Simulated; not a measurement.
## Cr3GaN (Pm-3m): heat capacity C_V against temperature, fitted and tested on a withheld row

System: Cr3GaN (Pm-3m), 3 Cr, 1 Ga and 1 N in the cell. Cell as run: a = 3.776, b = 3.776, c = 3.776 Å, angles 90.0, 90.0, 90.0°, 5 atoms. From the study “Cr3GaN (Pm-3m): phonons and vibrational spectra”.

Method: DFT PBEsol, scalar-relativistic, plane waves, PAW; PAW set soft_1. Settings shared by all rows: cutoff 420 eV, 12×12×12 k-mesh, 2×2×2 q-mesh, Methfessel-Paxton occupations, smearing width 0.2 eV, PAW set soft 1. This run has no spin polarisation, although Cr can carry a moment. The q mesh stands for a supercell only 7.6 Å across, so branches between the solved wavevectors are rough. The phonon runs are without spin polarisation, although Cr often carries a moment. These are harmonic frequencies at zero temperature: anharmonic shifts, linewidths and thermal expansion are left out.

Harmonic thermodynamic functions per atom, from the density of states. Interpolated from a 2×2×2 q mesh, rough between the solved points.

Computed values, one withheld:

```
temperature (K)  heat capacity C_V (J/mol-atom/K)
              0                              0.00
             50                              3.12
            100                             10.68
            200                             17.44
            300                             20.39
            400                             21.98
            500                             22.89
            600                                 ?
            700                             23.82
            800                             24.07
            900                             24.24
           1000                             24.37
```

Q: Fit the rows given and predict the heat capacity C_V at temperature = 600 K.

**Law.** At high temperature the harmonic heat capacity approaches 3R as C_V = 3R (1 − Θ²/20T² + b/T⁴), a parabola in 1/T², with Θ the second-moment Debye temperature. Only rows above 0.85 × 3R are used. In symbols, C_V = c0 + c1 w + c2 w², w = 10⁴/T², with heat capacity C_V in J/mol-atom/K.

**Fit.** Least squares on 6 rows gives c0 = 24.9296, c1 = -57.7682 and c2 = 169.232.

```
temperature (K)         w  computed     fit  computed − fit
            400    0.0625     21.98  21.980           0.000
            500      0.04     22.89  22.890           0.000
            700  0.020408     23.82  23.821          -0.001
            800  0.015625     24.07  24.068           0.002
            900  0.012346     24.24  24.242          -0.002
           1000      0.01     24.37  24.369           0.001
```

The intercept, 24.93, stands against 3R = 24.94 J/(mol K). From the linear term, Θ = √(−20 × 10⁴ c1 / c0) = 681 K.

**Prediction.** At temperature = 600 K, w = 0.027778, so the law predicts 23.456 J/mol-atom/K. The computed value is 23.46 J/mol-atom/K, within one unit of its last digit of the prediction. The row lies between fitted rows, so this is an interpolation. The miss is of the size of the rounding of the printed values.

Measured cost: 9.8 min on 4 threads of Arm Neoverse V1, shared host (DFPT phonons, PBEsol, Cr3GaN, 5 atoms, k-mesh 12×12×12, cutoff 420 eV, q-mesh 2×2×2).

[Logs are printed without paths, hosts, clocks, repeated set-up lines and the standing remarks that a program may print on its own settings, such as how far it seeks lower states.]

[Hosts, paths, dates, database ids (printed as entryN), source tags and the programs' standing remarks are cut or masked in the printed files.]
